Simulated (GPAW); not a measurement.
# Bands by layer and vacuum level of bilayer T-TaS2, part 2 of 3

How far below the vacuum do the levels of bilayer T-TaS2 lie, and where along the normal do they sit? The plain 1×1 cell leaves out the charge-density wave that the real sheet forms. Spin–orbit coupling is left out of the bands unless a step names it.

GPAW 26.7.0; DFT, PBEsol, PAW datasets of GPAW, plane waves, scalar-relativistic.

So far: The starting structure; The crystal that the slab is cut from.

### 3. Relaxing the atoms

System of this step: TaS2. The cell holds 6 atoms: 4 S and 2 Ta. Its edges and angles: a = 3.350 Å, b = 3.350 Å, c = 23.790 Å, α = 90.0°, β = 90.0°, γ = 120.0°. It derives from TaS2. How the cell was made: sheets cut from a layered crystal; 2 sheets. Regions: L1, 1 atom (1 S); L2, 1 atom (1 Ta); L3, 1 atom (1 S); rest, 3 atoms (2 S and 1 Ta). Vacuum lies along c.

Levels and vacuum steps follow bond lengths, so the atoms are relaxed first.

Contents of run.py:

```python
import json
import numpy as np
from ase import Atoms
from ase.parallel import paropen
from gpaw import GPAW, PW, FermiDirac, Mixer, MixerDif, setup_paths
from ase.constraints import FixAtoms
from ase.optimize import BFGS

setup_paths.insert(0, '.')
atoms = Atoms(['S', 'Ta', 'S', 'S', 'Ta', 'S'],
              cell=[[3.35, 0.0, 0.0], [-1.675, 2.901185, 0.0], [0.0, 0.0, 23.79]],
              scaled_positions=[[0.333333, 0.666667, 0.684741], [0.0, 0.0, 0.623161], [0.666667, 0.333333, 0.56158], [0.333333, 0.666667, 0.43842], [0.0, 0.0, 0.376839], [0.666667, 0.333333, 0.315259]],
              pbc=(True, True, True))
params = dict(mode=PW(420),
              xc='PBEsol',
              kpts={'size': (6, 6, 1), 'gamma': True},
              occupations=FermiDirac(0.02),
              nbands=-8,
              maxiter=200,
              txt='gs.txt',
              mixer=Mixer(0.05, 8, 80))
atoms.calc = calc = GPAW(**params)
opt = BFGS(atoms, trajectory='relax.traj', logfile='relax.log')
done = opt.run(fmax=0.03, steps=45)
atoms.get_potential_energy()
ef = calc.get_fermi_level()
nk, ns = len(calc.get_ibz_k_points()), calc.get_number_of_spins()
out = dict(free=atoms.get_potential_energy(force_consistent=True), ef=ef, nel=calc.get_number_of_electrons(), cell=atoms.cell[:], frac=atoms.get_scaled_positions(wrap=False),
           eig=[[calc.get_eigenvalues(k, s) for k in range(nk)] for s in range(ns)], forces=atoms.get_forces(apply_constraint=False), done=bool(done))
out['v'] = calc.get_electrostatic_potential().mean(axis=(0, 1))
with paropen('out.json', 'w') as f:
    json.dump(out, f, default=lambda a: a.tolist())
```

Command:

```
gpaw-setup -f PBEsol S > setup.log
gpaw-setup -f PBEsol Ta > setup.log
OMP_NUM_THREADS=1 mpirun -n 4 gpaw python run.py > run.log
```

Numbers of over 12 decimals in the logs are rounded to 6 here.

Output:

```text
__  _  _
 | _ |_)|_||  |
 |__||  | ||/\| - 26.7.0

units:  Angstrom and eV
cores:  4
OpenMP: True

Versions:

Paths:

Git-hashes:

OMP_NUM_THREADS: 1

Environment variables:
  GPAW_CPUPY:          False
  GPAW_DEBUG:          False
  GPAW_MPI_BACKEND:    cgpaw
  GPAW_MPI_OPTIONS:    None
  GPAW_NO_C_EXTENSION: False
  GPAW_NO_GPU_MPI:     False
  GPAW_TRACE:          False
  GPAW_USE_GPUS:       False

Input parameters:
  mode=PW(ecut=420.0),
  kpts=MonkhorstPack(size=(6, 6, 1), gamma=True),
  maxiter=200,
  mixer=Pulay(name='pulay', nmaxold=8, beta=0.05, weight=80, sigma=0.015, g_ss=None),
  nbands=-8,
  occupations=Occupations(name='fermi-dirac', width=0.02, fixmagmom=False),
  xc=XC(name='PBEsol')

Diagonalizing LCAO Hamiltonian
Converting LCAO to pw mode

         S

       Ta
            S

         S

       Ta
            S

Atoms  # Å, Bohr magnetons
|   | symbol |         x |        y |         z |    initial magnetic moments |
|---|--------|-----------|----------|-----------|-----------------------------|
| 0 |      S | -0.000002 | 1.934124 | 16.289988 | ( 0.0000,  0.0000,  0.0000) |
| 1 |     Ta |  0.000000 | 0.000000 | 14.825000 | ( 0.0000,  0.0000,  0.0000) |
| 2 |      S |  1.675002 | 0.967061 | 13.359988 | ( 0.0000,  0.0000,  0.0000) |
| 3 |      S | -0.000002 | 1.934124 | 10.430012 | ( 0.0000,  0.0000,  0.0000) |
| 4 |     Ta |  0.000000 | 0.000000 |  8.965000 | ( 0.0000,  0.0000,  0.0000) |
| 5 |      S |  1.675002 | 0.967061 |  7.500012 | ( 0.0000,  0.0000,  0.0000) |

Unit cell  # Å
| periodic |         x |        y |         z |   lengths |     angles |
|----------|-----------|----------|-----------|-----------|------------|
|      yes |  3.350000 | 0.000000 |  0.000000 |  3.350000 |  90.000000 |
|      yes | -1.675000 | 2.901185 |  0.000000 |  3.350000 |  90.000000 |
|      yes |  0.000000 | 0.000000 | 23.790000 | 23.790000 | 120.000001 |

Number of symmetries: 2
Symmetry operations  # r_c * U_cc + t_c -> r_c
|   | kind |            matrix            |
|---|------|------------------------------|
| 0 |  E   |  1, 0, 0,  0, 1, 0,  0, 0, 1 |
| 1 |  i   | -1, 0, 0,  0,-1, 0,  0, 0,-1 |

BZ-sampling:
  Number of BZ points: 36
  Number of IBZ points: 20

  Monkhorst-Pack size: [6, 6, 1]
  Monkhorst-Pack shift: [0.083333, 0.083333, 0.0]

K-points  # in reciprocal-cell coordinates
|     |                                coordinates |     weight |
|-----|--------------------------------------------|------------|
|   0 | (  0.00000000,   0.00000000,   0.00000000) | 0.02777778 |
|   1 | (  0.00000000,   0.16666667,   0.00000000) | 0.05555556 |
|   2 | (  0.00000000,   0.33333333,   0.00000000) | 0.05555556 |
|   3 | (  0.00000000,   0.50000000,   0.00000000) | 0.02777778 |
|   4 | (  0.16666667,  -0.33333333,   0.00000000) | 0.05555556 |
|   5 | (  0.16666667,  -0.16666667,   0.00000000) | 0.05555556 |
|   6 | (  0.16666667,   0.00000000,   0.00000000) | 0.05555556 |
|   7 | (  0.16666667,   0.16666667,   0.00000000) | 0.05555556 |
|   8 | (  0.16666667,   0.33333333,   0.00000000) | 0.05555556 |
|   9 | (  0.16666667,   0.50000000,   0.00000000) | 0.05555556 |
| ... |                                            |            |
|  19 | (  0.50000000,   0.50000000,   0.00000000) | 0.02777778 |

Plane wave coefficients: 4567
Cutoff: 420.0 eV

Spin-components: 1 (collinear spins)
Bands:           33
Projectors:      32
Spin-degeneracy: 2
Datatype:        complex128

  Storage: CPU
  Wave functions: 48_227_520 bytes (12_056_880 per core)
  Projectors: 37_997_440 bytes (9_499_360 per core)

Parallelization:
  kpt:    4
  domain: 1
  band:   1

Density:
  Valence electrons: 50.0
  Components: 1
  Grid points: [ 16  16 120]
  Charge: 0.0  # |e|

Potential:
  Grid points: [ 16  16 120]

species:
  S:
    name:    Sulfur
    Z:       16.0
    valence: 6
    core:    10
    charge:  0.0  # [|e|]
    compensation charges:
      type: gauss
      rc: 0.24  # [Å]
      lmax: 2
    cutoffs:
      filter: 1.77  # [Å]
      core: 1.66  # [Å]
    projectors
    | kind |    occ | energy [eV] | rcut [Å] |
    |------|--------|-------------|----------|
    |   3s |  2.000 |     -17.192 |    0.974 |
    |   3p |  4.000 |      -6.978 |    0.979 |
    |    s |        |      10.020 |    0.974 |
    |    p |        |      20.234 |    0.979 |
    |    d |        |       0.000 |    0.900 |

    Using partial waves for S as LCAO basis

  Ta:
    name:    Tantalum
    Z:       73.0
    valence: 13
    core:    60
    charge:  0.0  # [|e|]
    compensation charges:
      type: gauss
      rc: 0.42  # [Å]
      lmax: 2
    cutoffs:
      filter: 2.36  # [Å]
      core: 3.45  # [Å]
    projectors
    | kind |    occ | energy [eV] | rcut [Å] |
    |------|--------|-------------|----------|
    |   5s |  2.000 |     -72.818 |    1.365 |
    |   6s |  2.000 |      -5.457 |    1.365 |
    |   5p |  6.000 |     -39.444 |    1.349 |
    |   6p |  0.000 |      -1.369 |    1.349 |
    |   5d |  3.000 |      -3.632 |    1.307 |
    |    d |        |      23.579 |    1.307 |

    Using partial waves for Ta as LCAO basis

Reference energy: -891453.077937  # eV

eigensolver:
  PPCG
  Converge bands: occupied
  niter=2

density mixing:
  Pulay-Mixer
  Linear mixing parameters: 0.05
  Old densities: 8
  Fourier metric: weight=80, sigma=0.015

occupation numbers:
  Fermi-Dirac:
    width: 0.0200  # eV

poisson solver:
  ecut: 3360.0  # eV

xc functional:
  name: PBEsol with 2 nearest neighbor stencil

Initialization done in: 2.800 s

convergence criteria:
- Maximum [total energy] change in last 3 cyles: 0.0005 eV / valence electron
- Maximum integral of absolute [dens]ity change: 0.0001 electrons / valence electron
- Maximum integral of absolute [eigenst]ate change: 4e-08 eV^2 / valence electron
maximum number of iterations: 200

SCF iterations
|iter     |     time |      energy | eigst |  dens |
|---------|----------|-------------|-------|-------|
|iter:   1|       0s |  -45.793774 | +0.30 |       |
|iter:   2|       1s |  -45.694065 | -1.22 | -1.13 |
|iter:   3|       1s |  -45.051738 | -1.29 | -1.18 |
|iter:   4|       2s |  -44.937059 | -1.96 | -1.42 |
|iter:   5|       3s |  -44.895390 | -2.15 | -1.55 |
|iter:   6|       4s |  -44.915394 | -2.56 | -1.76 |
|iter:   7|       4s |  -44.898569c| -2.44 | -2.01 |
|iter:   8|       5s |  -44.898728c| -3.47 | -2.28 |
|iter:   9|       6s |  -44.898763c| -4.60 | -2.77 |
|iter:  10|       6s |  -44.898885c| -4.81 | -2.76 |
|iter:  11|       7s |  -44.898776c| -4.04 | -2.79 |
|iter:  12|       7s |  -44.898676c| -4.73 | -3.03 |
[...]
|         30 |         5.578 |     0.000 |
|         31 |         5.578 |     0.000 |
|         32 |         5.793 |     0.000 |

No gap
No difference between direct/indirect transitions

Forces  # eV/Ang
|        x |        y |        z |
|----------|----------|----------|
| -0.00006 |  0.00004 |  0.83731 |  # S    0
|  0.00005 | -0.00003 |  0.00182 |  # Ta   1
|  0.00002 | -0.00002 | -0.83235 |  # S    2
| -0.00002 |  0.00002 |  0.83235 |  # S    3
| -0.00005 |  0.00003 | -0.00182 |  # Ta   4
|  0.00006 | -0.00004 | -0.83731 |  # S    5

Force computation time: 0.112  # s

         S

       Ta
            S

         S

       Ta

            S

Atoms  # Å, Bohr magnetons
|   | symbol |         x |         y |         z |    initial magnetic moments |
|---|--------|-----------|-----------|-----------|-----------------------------|
| 0 |      S | -0.000003 |  1.934125 | 16.301950 | ( 0.0000,  0.0000,  0.0000) |
| 1 |     Ta |  0.000001 | -0.000000 | 14.825026 | ( 0.0000,  0.0000,  0.0000) |
| 2 |      S |  1.675002 |  0.967060 | 13.348097 | ( 0.0000,  0.0000,  0.0000) |
| 3 |      S | -0.000002 |  1.934125 | 10.441903 | ( 0.0000,  0.0000,  0.0000) |
| 4 |     Ta | -0.000001 |  0.000000 |  8.964974 | ( 0.0000,  0.0000,  0.0000) |
| 5 |      S |  1.675003 |  0.967060 |  7.488050 | ( 0.0000,  0.0000,  0.0000) |

Unit cell  # Å
| periodic |         x |        y |         z |   lengths |     angles |
|----------|-----------|----------|-----------|-----------|------------|
|      yes |  3.350000 | 0.000000 |  0.000000 |  3.350000 |  90.000000 |
|      yes | -1.675000 | 2.901185 |  0.000000 |  3.350000 |  90.000000 |
|      yes |  0.000000 | 0.000000 | 23.790000 | 23.790000 | 120.000001 |

Initialization done in: 0.180 s

convergence criteria:
- Maximum [total energy] change in last 3 cyles: 0.0005 eV / valence electron
- Maximum integral of absolute [dens]ity change: 0.0001 electrons / valence electron
- Maximum integral of absolute [eigenst]ate change: 4e-08 eV^2 / valence electron
maximum number of iterations: 200

SCF iterations
|iter     |     time |      energy | eigst |  dens |
|---------|----------|-------------|-------|-------|
|iter:   1|      12s |  -44.989207 | -2.18 |       |
|iter:   2|      13s |  -44.959232 | -3.27 | -2.15 |
|iter:   3|      14s |  -44.943573 | -2.87 | -2.39 |
|iter:   4|      14s |  -44.937746c| -3.60 | -2.61 |
|iter:   5|      15s |  -44.935358c| -3.76 | -2.85 |
|iter:   6|      16s |  -44.934117c| -4.06 | -2.87 |
|iter:   7|      16s |  -44.933943c| -4.10 | -2.98 |
|iter:   8|      17s |  -44.933495c| -4.34 | -2.98 |
|iter:   9|      17s |  -44.933473c| -5.87 | -3.49 |
|iter:  10|      18s |  -44.933460c| -5.68 | -3.60 |
|iter:  11|      19s |  -44.933462c| -7.33 | -4.35c|
|iter:  12|      19s |  -44.933461c| -7.52c| -4.37c|

Converged in 12 steps
SCF loop duration: 7.250 s (0.604 s/step)
Energy contributions relative to reference atoms: (reference = -891453.077937)

Energy contributions:
  Kinetic:          49.641003
  Coulomb:         -51.598211
  Zero:             -0.346310
  External:          0.000000
  Xc:              -42.624413
  Entropy:          -0.011061
  Spinorbit:         0.000000
  ----------------------------
  Free energy:     -44.938992
  Extrapolated:    -44.933461

dipole moment: (0.000019, 0.000033, 0.000269)  # |e|*Ang

Fermi level: 1.402
Eigenvalues  # (at kpt = [0.000, 0.000, 0.000])
| band index |      eig [eV] | occ [0-2] |
|------------|---------------|-----------|
|          0 |       -67.157 |     2.000 |
|        ... |               |           |
|         20 |         0.516 |     2.000 |
[...]
No gap
No difference between direct/indirect transitions

Forces  # eV/Ang
|        x |        y |        z |
|----------|----------|----------|
| -0.00002 |  0.00002 |  0.66530 |  # S    0
|  0.00000 | -0.00000 |  0.00662 |  # Ta   1
| -0.00006 |  0.00002 | -0.67907 |  # S    2
|  0.00006 | -0.00002 |  0.67907 |  # S    3
| -0.00000 |  0.00000 | -0.00662 |  # Ta   4
|  0.00002 | -0.00002 | -0.66530 |  # S    5

Force computation time: 0.110  # s

         S

       Ta
            S

         S

       Ta

            S

Atoms  # Å, Bohr magnetons
|   | symbol |         x |         y |         z |    initial magnetic moments |
|---|--------|-----------|-----------|-----------|-----------------------------|
| 0 |      S | -0.000004 |  1.934127 | 16.350769 | ( 0.0000,  0.0000,  0.0000) |
| 1 |     Ta |  0.000001 | -0.000001 | 14.825512 | ( 0.0000,  0.0000,  0.0000) |
| 2 |      S |  1.674998 |  0.967062 | 13.298269 | ( 0.0000,  0.0000,  0.0000) |
| 3 |      S |  0.000002 |  1.934123 | 10.491731 | ( 0.0000,  0.0000,  0.0000) |
| 4 |     Ta | -0.000001 |  0.000001 |  8.964488 | ( 0.0000,  0.0000,  0.0000) |
| 5 |      S |  1.675004 |  0.967058 |  7.439231 | ( 0.0000,  0.0000,  0.0000) |

Unit cell  # Å
| periodic |         x |        y |         z |   lengths |     angles |
|----------|-----------|----------|-----------|-----------|------------|
|      yes |  3.350000 | 0.000000 |  0.000000 |  3.350000 |  90.000000 |
|      yes | -1.675000 | 2.901185 |  0.000000 |  3.350000 |  90.000000 |
|      yes |  0.000000 | 0.000000 | 23.790000 | 23.790000 | 120.000001 |

Initialization done in: 0.187 s

convergence criteria:
- Maximum [total energy] change in last 3 cyles: 0.0005 eV / valence electron
- Maximum integral of absolute [dens]ity change: 0.0001 electrons / valence electron
- Maximum integral of absolute [eigenst]ate change: 4e-08 eV^2 / valence electron
maximum number of iterations: 200

SCF iterations
|iter     |     time |      energy | eigst |  dens |
|---------|----------|-------------|-------|-------|
|iter:   1|      20s |  -46.032599 | -0.94 |       |
|iter:   2|      21s |  -45.432238 | -1.92 | -1.49 |
|iter:   3|      21s |  -45.181255 | -1.64 | -1.76 |
|iter:   4|      22s |  -45.074603 | -2.53 | -1.98 |
|iter:   5|      23s |  -45.029935 | -2.58 | -2.23 |
|iter:   6|      23s |  -45.011711 | -2.37 | -2.21 |
|iter:   7|      24s |  -45.004292 | -3.26 | -2.21 |
|iter:   8|      24s |  -44.999815c| -2.94 | -2.35 |
|iter:   9|      25s |  -44.998929c| -4.24 | -2.67 |
|iter:  10|      26s |  -44.998669c| -4.14 | -2.93 |
|iter:  11|      26s |  -44.998616c| -5.24 | -3.33 |
|iter:  12|      27s |  -44.998616c| -6.53 | -3.74 |
|iter:  13|      27s |  -44.998612c| -6.84 | -3.76 |
|iter:  14|      28s |  -44.998612c| -7.11 | -4.00 |
|iter:  15|      29s |  -44.998612c| -7.58c| -4.46c|

Converged in 15 steps
SCF loop duration: 9.187 s (0.612 s/step)
Energy contributions relative to reference atoms: (reference = -891453.077937)

Energy contributions:
  Kinetic:          35.263804
  Coulomb:         -39.615276
  Zero:             -0.322758
  External:          0.000000
  Xc:              -40.318737
  Entropy:          -0.011288
  Spinorbit:         0.000000
  ----------------------------
  Free energy:     -45.004256
  Extrapolated:    -44.998612

dipole moment: (0.000012, 0.000020, 0.000166)  # |e|*Ang

Fermi level: 1.339
Eigenvalues  # (at kpt = [0.000, 0.000, 0.000])
| band index |      eig [eV] | occ [0-2] |
|------------|---------------|-----------|
[...]
|        ... |               |           |
[...]
|         25 |         1.421 |     0.032 |
|         26 |         1.438 |     0.014 |
|         27 |         1.438 |     0.014 |
|         28 |         1.569 |     0.000 |
|         29 |         2.154 |     0.000 |
|         30 |         5.248 |     0.000 |
|         31 |         5.248 |     0.000 |
|         32 |         5.492 |     0.000 |

No gap
No difference between direct/indirect transitions

Forces  # eV/Ang
|        x |        y |        z |
|----------|----------|----------|
|  0.00000 |  0.00000 | -0.02759 |  # S    0
| -0.00001 |  0.00001 | -0.01714 |  # Ta   1
|  0.00000 | -0.00000 |  0.02929 |  # S    2
| -0.00000 |  0.00000 | -0.02929 |  # S    3
|  0.00001 | -0.00001 |  0.01714 |  # Ta   4
| -0.00000 | -0.00000 |  0.02759 |  # S    5

Force computation time: 0.111  # s
```

Elapsed: 34 s, on 4 MPI ranks of Intel Xeon 6975P-C (Granite Rapids), shared host; 2.2 min of CPU time.

Step by step:

| step | energy less that of the first step (eV) | largest force (eV/Å) |
| --- | --- | --- |
| 1 | 0.0000 | 0.8373 |
| 2 | -0.0349 | 0.6791 |
| 3 | -0.1000 | 0.0293 |

The atoms that moved most (Å):

```csv
atom,dx,dy,dz,length
S3,0.000,0.000,-0.062,0.062
S4,0.000,0.000,0.062,0.062
S1,0.000,0.000,0.061,0.061
S6,0.000,0.000,-0.061,0.061
```

The relaxed structure:

```xyz
6
Lattice="3.3500 0.0000 0.0000 -1.6750 2.9012 0.0000 0.0000 0.0000 23.7900" Properties=species:S:1:pos:R:3
S     0.0000    1.9341   16.3508
Ta    0.0000    0.0000   14.8255
S     1.6750    0.9671   13.2983
S     0.0000    1.9341   10.4917
Ta    0.0000    0.0000    8.9645
S     1.6750    0.9671    7.4392
```

This step gave:

| Quantity | Value |
| --- | --- |
| free energy | -45.00 eV |
| Fermi energy | 1.339 eV |
| work function, upper face | 5.098 eV |
| work function, lower face | 5.098 eV |

The relaxation ends 17 meV an atom lower, with a reported largest force of 0.029 eV/Å.

(Continued in part 3 of 3.)

[Logs are printed without paths, hosts, clocks, repeated set-up lines and the standing remarks that a program may print on its own settings, such as how far it seeks lower states.]

[Hosts, paths, dates, database ids (printed as entryN), source tags and the programs' standing remarks are cut or masked in the printed files.]

[Maps of the electrostatic potential energy from the unnamed code leave out the sawtooth potential of an applied field or a dipole correction, so their vacuum need not be flat; work functions include it.]
